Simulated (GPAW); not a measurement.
# SiC (Moissanite): accuracy against cost in an optics calculation

Aim: the k-mesh of the sum at mesh points that the static response and the spectrum of SiC (Moissanite) need.

Method: DFT, PBE, plane-wave PAW (GPAW data sets), scalar-relativistic, RPA, optical limit, in GPAW 26.7.0.

## Step 1: Set-up

Symmetry: P6_3mc, No. 186, hexagonal system. Conventional cell: a = 3.076 Å, b = 3.076 Å, c = 5.048 Å, α = 90.00°, β = 90.00°, γ = 120.00°. Si has 4 C at 1.87 to 1.94 Å nearest. Nearest to C lie 4 Si at 1.87 to 1.94 Å. Farther neighbours are not listed.

## Step 2: Ground state

First the ground state: is it a metal or has it a gap?

Contents of gs.py:

```python
from ase import Atoms
from ase.dft.bandgap import bandgap
from gpaw import GPAW, PW, FermiDirac

atoms = Atoms(['Si', 'Si', 'C', 'C'],
              cell=[[3.075999999976, 0.000000000000, 0.000000000000],
                    [-1.537999999988, 2.663894142020, 0.000000000000],
                    [0.000000000000, 0.000000000000, 5.048000000000]],
              scaled_positions=[[0.666666666667, 0.333333333333, 0.500000000000],
                                [0.333333333333, 0.666666666667, 0.000000000000],
                                [0.666666666667, 0.333333333333, 0.885000000000],
                                [0.333333333333, 0.666666666667, 0.385000000000]],
              pbc=[True, True, True])
atoms.calc = GPAW(mode=PW(550), xc='PBE', kpts={'size': (9, 9, 5), 'gamma': True},
                  occupations=FermiDirac(0.05), maxiter=150, txt='gs.txt')
print('energy (eV)', atoms.get_potential_energy())
print('Fermi level (eV)', atoms.calc.get_fermi_level())
print('valence electrons', atoms.calc.get_number_of_electrons())
print('gap (eV)', bandgap(atoms.calc, output=None)[0])
print('direct gap (eV)', bandgap(atoms.calc, direct=True, output=None)[0])
atoms.calc.write('gs.gpw')
```

Run with:

```console
OMP_NUM_THREADS=1 python gs.py
```

Numbers of over 12 decimals in the logs are rounded to 6 here.

Log:

```text
__  _  _
 | _ |_)|_||  |
 |__||  | ||/\| - 26.7.0

Versions:
  Python: 3.12.14
  ASE:    3.29.0
  Numpy:  2.5.5
  Scipy:  1.18.1
  Libxc:  7.0.0

Input parameters:
  mode=PW(ecut=550.0),
  kpts=MonkhorstPack(size=(9, 9, 5), gamma=True),
  maxiter=150,
  occupations=Occupations(name='fermi-dirac', width=0.05, fixmagmom=False),
  xc=XC(name='PBE')

Diagonalizing LCAO Hamiltonian
Converting LCAO to pw mode

           C

[...]
|         12 |        16.104 |     0.000 |
|         13 |        17.246 |     0.000 |

Gap: 2.314 eV
Transition (v -> c):
  (s=0, k=0, n=7, [0.00, 0.00, 0.00]) -> (s=0, k=26, n=8, [0.33, 0.33, 0.00])
Direct/indirect transitions are different
Direct gap: 4.107 eV
Transition at: (s=0, k=39, n=7, [0.44, 0.00, 0.00])

--- standard output ---
energy (eV) -29.890291
Fermi level (eV) 9.895162
valence electrons 16.0
gap (eV) 2.314489
direct gap (eV) 4.106552
[key lines of the parts left out:]
Converged in 8 steps
Free energy:     -29.890291
dipole moment: (-0.000001, -0.000002, -8.915367)  # |e|*Ang
```

Run time: 17 s. Hardware: 1 thread of Arm Neoverse V1, shared host; peak memory 0.16 GiB.

There is a gap, 2.31 eV on this mesh (points off the mesh can give less), so no carriers' term is needed.

## Step 3: Bands for the response

The response needs many more empty bands than the density does.

Contents of nscf.py:

```python
from ase.dft.bandgap import bandgap
from gpaw import GPAW, FermiDirac

calc = GPAW('gs.gpw').fixed_density(kpts={'size': (12, 12, 7), 'gamma': True}, nbands=39, convergence={'bands': 33},
                                    occupations=FermiDirac(0.001), txt='nscf.txt')
print('gap (eV)', bandgap(calc, output=None)[0])
print('direct gap (eV)', bandgap(calc, direct=True, output=None)[0])
print('top band over the Fermi level (eV)', min(calc.get_eigenvalues(kpt=k)[32] for k in range(len(calc.get_ibz_k_points()))) - calc.get_fermi_level())
calc.write('full.gpw', mode='all')
```

Run with:

```console
OMP_NUM_THREADS=1 python nscf.py
```

Log:

```text
Diagonalizing LCAO Hamiltonian
Converting LCAO to pw mode
convergence criteria:
- Maximum integral of absolute [eigenst]ate change: 4e-08 eV^2 / valence electron
maximum number of iterations: 150

SCF iterations
|iter     |      energy | eigst |  dens |
|iter:   1||             | +3.34 |       |
|iter:   2||             | +1.85 |       |
|iter:   3||             | +0.74 |       |
[...]
|iter:  12||             | -6.29 |       |
|iter:  13||             | -6.85 |       |
|iter:  14||             | -7.53c|       |
SCF steps: 14
  __  _  _
 | _ |_)|_||  |
 |__||  | ||/\| - 26.7.0

Versions:
  Python: 3.12.14
  ASE:    3.29.0
  Numpy:  2.5.5
  Scipy:  1.18.1
  Libxc:  7.0.0

Input parameters:
  mode=PW(ecut=550.0),
  convergence={'bands': 33},
  gpts=array([18, 18, 28]),
  kpts=MonkhorstPack(size=(12, 12, 7), gamma=True),
  maxiter=150,
  nbands=39,
  occupations=Occupations(name='fermi-dirac', width=0.001, fixmagmom=False),
  parallel={},
  xc=XC(name='PBE')

--- standard output ---
gap (eV) 2.314489
direct gap (eV) 4.070247
top band over the Fermi level (eV) 28.096071
```

Run time: 2.4 min. Hardware: 1 thread; peak memory 0.26 GiB.

## Step 4: Dielectric function, RPA

Local fields let the induced charge screen the field inside the cell, which as a rule lowers ε, most along directions where the density is uneven.

Contents of df.py:

```python
from gpaw.response.df import DielectricFunction

df = DielectricFunction('full.gpw', frequencies={'type': 'nonlinear', 'domega0': 0.03, 'omega2': 8},
                        ecut=70,
                        eta=0.12,
                        nbands=33,
                        txt='df.txt')
for direction in ['x', 'z']:
    df.get_dielectric_function(xc='RPA', direction=direction, filename=f'df_{direction}.csv')
```

Run with:

```console
OMP_NUM_THREADS=1 python df.py
```

Log:

```text
Using integrator: PointIntegrator
NonLinearFrequencyDescriptor(from 0.000 to 49.084 eV, 463 points)
Nonperiodic BCs:  [False False False]
Using integrator: PointIntegrator
NonLinearFrequencyDescriptor(from 0.000 to 49.084 eV, 463 points)
Nonperiodic BCs:  [False False False]

Calculating chi0 body with:
    Ground state adapter containing:
    Number of spins: 1
    Number of kpoints: 1008
    Number of irreducible kpoints: 112
    Number of completely occupied states: 8
    Number of partially occupied states: 8

    Linear response parametrization:
    q_c: [0.0, 0.0, 0.0]
[...]
Calculating chi0 optical extensions with:
    Ground state adapter containing:
    Number of spins: 1
    Number of kpoints: 1008
    Number of irreducible kpoints: 112
    Number of completely occupied states: 8
    Number of partially occupied states: 8

    Linear response parametrization:
    Number of frequency points: 463
    Planewave cutoff: 70.0
    Number of bands: 33
    Number of planewaves: 55
    Broadening (eta): 0.12
Integrating chi0 head and wings.

Symmetries of q_c:
    Direct symmetries (Uq -> q): 6
    Indirect symmetries (TUq -> q): 6
In total 12 allowed symmetries.

112 groups of equivalent kpoints. 88.888889% reduction.

Integral kind: spectral function wings
```

The job ended after 15 s (1 thread; peak memory 0.27 GiB).

The Im ε has structure finer than the step of the table below, so its rows give means over 0.5 eV, whole bins alone (the curve runs from 0 to 14.0 eV). Peaks (eV: height): E ∥ x 6.28: 16.6, 7.38: 15.7; E ∥ z 5.22: 11.6, 5.82: 13.7, 6.33: 15.8.

Values under the direct gap are tails of Lorentzian lines. The Im ε by photon energy; means over each step:

| photon energy (eV) | E ∥ x | E ∥ z |
| --- | --- | --- |
| 0.5 | 0.0121 | 0.0156 |
| 1.0 | 0.0250 | 0.0324 |
| 1.5 | 0.0397 | 0.0520 |
| 2.0 | 0.0575 | 0.0767 |
| 2.5 | 0.0807 | 0.110 |
| 3.0 | 0.113 | 0.161 |
| 3.5 | 0.164 | 0.247 |
| 4.0 | 0.256 | 0.436 |
| 4.5 | 0.545 | 1.32 |
| 5.0 | 1.83 | 7.00 |
| 5.5 | 4.53 | 10.3 |
| 6.0 | 12.2 | 13.2 |
| 6.5 | 14.4 | 14.9 |
| 7.0 | 13.9 | 14.5 |
| 7.5 | 13.5 | 13.6 |
| 8.0 | 10.7 | 11.1 |
| 8.5 | 9.90 | 8.54 |
| 9.0 | 9.68 | 7.95 |
| 9.5 | 6.80 | 5.92 |
| 10.0 | 5.75 | 5.05 |
| 10.5 | 4.94 | 4.30 |
| 11.0 | 4.71 | 3.79 |
| 11.5 | 3.44 | 2.80 |
| 12.0 | 3.05 | 3.06 |
| 12.5 | 2.26 | 2.55 |
| 13.0 | 2.30 | 2.36 |
| 13.5 | 2.11 | 1.80 |

## Step 5: K-mesh of the sum at mesh points

A plain sum over mesh points converges slowly, because sharp features of the joint density of states are sampled at few places.

df.py: that of step 4 with these lines changed.

```diff
@@ -7,3 +7,3 @@
                         txt='df.txt')
-for direction in ['x', 'z']:
+for direction in ['x']:
     df.get_dielectric_function(xc='RPA', direction=direction, filename=f'df_{direction}.csv')
```

Each run of this series follows a band step on its own mesh, and only the first axis is run.

| k-mesh of the sum at mesh points | electronic dielectric constant ε∞ along x | against the last (%) | curve against the last (%) | time | memory (GiB) |
| --- | --- | --- | --- | --- | --- |
| 6×6×3 | 6.915 | +5.69 | 28.2 | 26 s | 0.25 |
| 9×9×4 | 6.589 | +0.70 | 18.7 | 61 s | 0.26 |
| 9×9×5 | 6.585 | +0.65 | 15.7 | 69 s | 0.26 |
| 12×12×6 | 6.548 | +0.07 | 11.0 | 2.3 min | 0.27 |
| 12×12×7 | 6.546 | +0.05 | 11.2 | 2.6 min | 0.27 |
| 15×15×8 | 6.543 | +0.00 | 0.0 | 4.5 min | 0.28 |

The curve's departure is the area between Im ε of a run and of the last, over the area under the last, as far as both reach. Times are for 1 thread of Arm Neoverse V1, shared host, the bands' step included.

The Im ε has structure finer than the step of the table below, so its rows give means over 0.25 eV, whole bins alone (the curve runs from 0 to 14.0 eV). Peaks (eV: height): 6×6×3 5.077: 5.92, 6.334: 25.9, 7.041: 18.2, 10.881: 8.54; 12×12×6 6.282: 16.3, 7.323: 15.6; 15×15×8 6.985: 19.4.

The runs together. Table of Im ε by photon energy; means over each step:

| photon energy (eV) | 6×6×3 | 12×12×6 | 15×15×8 |
| --- | --- | --- | --- |
| 0.25 | 0.00683 | 0.00599 | 0.00598 |
| 0.50 | 0.0138 | 0.0121 | 0.0120 |
| 0.75 | 0.0209 | 0.0184 | 0.0183 |
| 1.00 | 0.0285 | 0.0250 | 0.0249 |
| 1.25 | 0.0366 | 0.0320 | 0.0319 |
| 1.50 | 0.0454 | 0.0396 | 0.0395 |
| 1.75 | 0.0552 | 0.0480 | 0.0479 |
| 2.00 | 0.0663 | 0.0574 | 0.0572 |
| 2.25 | 0.0790 | 0.0681 | 0.0679 |
| 2.50 | 0.0938 | 0.0805 | 0.0802 |
| 2.75 | 0.112 | 0.0952 | 0.0948 |
| 3.00 | 0.133 | 0.113 | 0.112 |
| 3.25 | 0.161 | 0.135 | 0.134 |
| 3.50 | 0.197 | 0.163 | 0.162 |
| 3.75 | 0.246 | 0.200 | 0.199 |
| 4.00 | 0.318 | 0.253 | 0.250 |
| 4.25 | 0.436 | 0.338 | 0.332 |
| 4.50 | 0.683 | 0.510 | 0.497 |
| 4.75 | 1.55 | 0.968 | 0.949 |
| 5.00 | 4.68 | 2.12 | 1.90 |
| 5.25 | 3.42 | 2.71 | 2.86 |
| 5.50 | 4.24 | 4.09 | 4.37 |
| 5.75 | 6.78 | 7.41 | 7.30 |
| 6.00 | 17.5 | 12.8 | 11.3 |
| 6.25 | 23.8 | 15.5 | 14.3 |
| 6.50 | 19.6 | 13.6 | 14.4 |
| 6.75 | 15.1 | 13.7 | 16.1 |
| 7.00 | 16.6 | 14.0 | 18.5 |
| 7.25 | 10.9 | 15.0 | 13.0 |
| 7.50 | 9.91 | 13.5 | 10.3 |
| 7.75 | 9.56 | 10.9 | 10.4 |
| 8.00 | 10.9 | 10.9 | 11.0 |
| 8.25 | 10.1 | 10.8 | 10.4 |
| 8.50 | 6.99 | 10.1 | 9.57 |
| 8.75 | 6.57 | 9.45 | 9.81 |
| 9.00 | 5.49 | 9.21 | 9.49 |
| 9.25 | 4.78 | 8.91 | 8.86 |
| 9.50 | 5.06 | 6.34 | 7.21 |
| 9.75 | 6.29 | 6.18 | 6.85 |
| 10.00 | 7.33 | 6.09 | 6.50 |
| 10.25 | 5.95 | 4.90 | 5.65 |
| 10.50 | 4.28 | 4.95 | 4.87 |
| 10.75 | 6.72 | 5.29 | 3.99 |
| 11.00 | 8.20 | 4.54 | 3.70 |
| 11.25 | 6.30 | 3.80 | 3.71 |
| 11.50 | 4.60 | 3.51 | 3.41 |
| 11.75 | 4.36 | 3.39 | 3.21 |
| 12.00 | 4.14 | 3.10 | 2.94 |
| 12.25 | 2.77 | 2.61 | 2.94 |
| 12.50 | 1.59 | 2.15 | 2.92 |
| 12.75 | 1.65 | 2.32 | 2.65 |
| 13.00 | 1.83 | 2.26 | 2.32 |
| 13.25 | 1.73 | 2.16 | 2.05 |
| 13.50 | 1.72 | 2.06 | 1.97 |
| 13.75 | 1.37 | 1.93 | 1.85 |

From 9×9×4 on, the result stays within 1 % of the last run, at 22 % of its time. The curve still moves by 11 % between the last two runs.

## Step 6: What came out

```json
{
 "k-mesh of the sum at mesh points": "9×9×4 (6.589, 61 s)"
}
```

Settings that hold the static response within 1 %: k-mesh of the sum at mesh points: 9×9×4. The cheapest run is off by 5.7 %. The other settings weren't varied here. Convergence concerns the numerics only. Excitons and phonon-assisted transitions are missing; PBE gaps are as a rule too small, which pulls the onset down and ε∞ up. The sum runs over mesh points, so small or evenly spaced maxima can still be ripples of the mesh.

[Machine, clock and banner lines and Python warnings are left out of the logs.]

[Logs are printed without paths, hosts, clocks, repeated set-up lines and the standing remarks that a program may print on its own settings, such as how far it seeks lower states.]

[Hosts, paths, dates, database ids (printed as entryN), source tags and the programs' standing remarks are cut or masked in the printed files.]
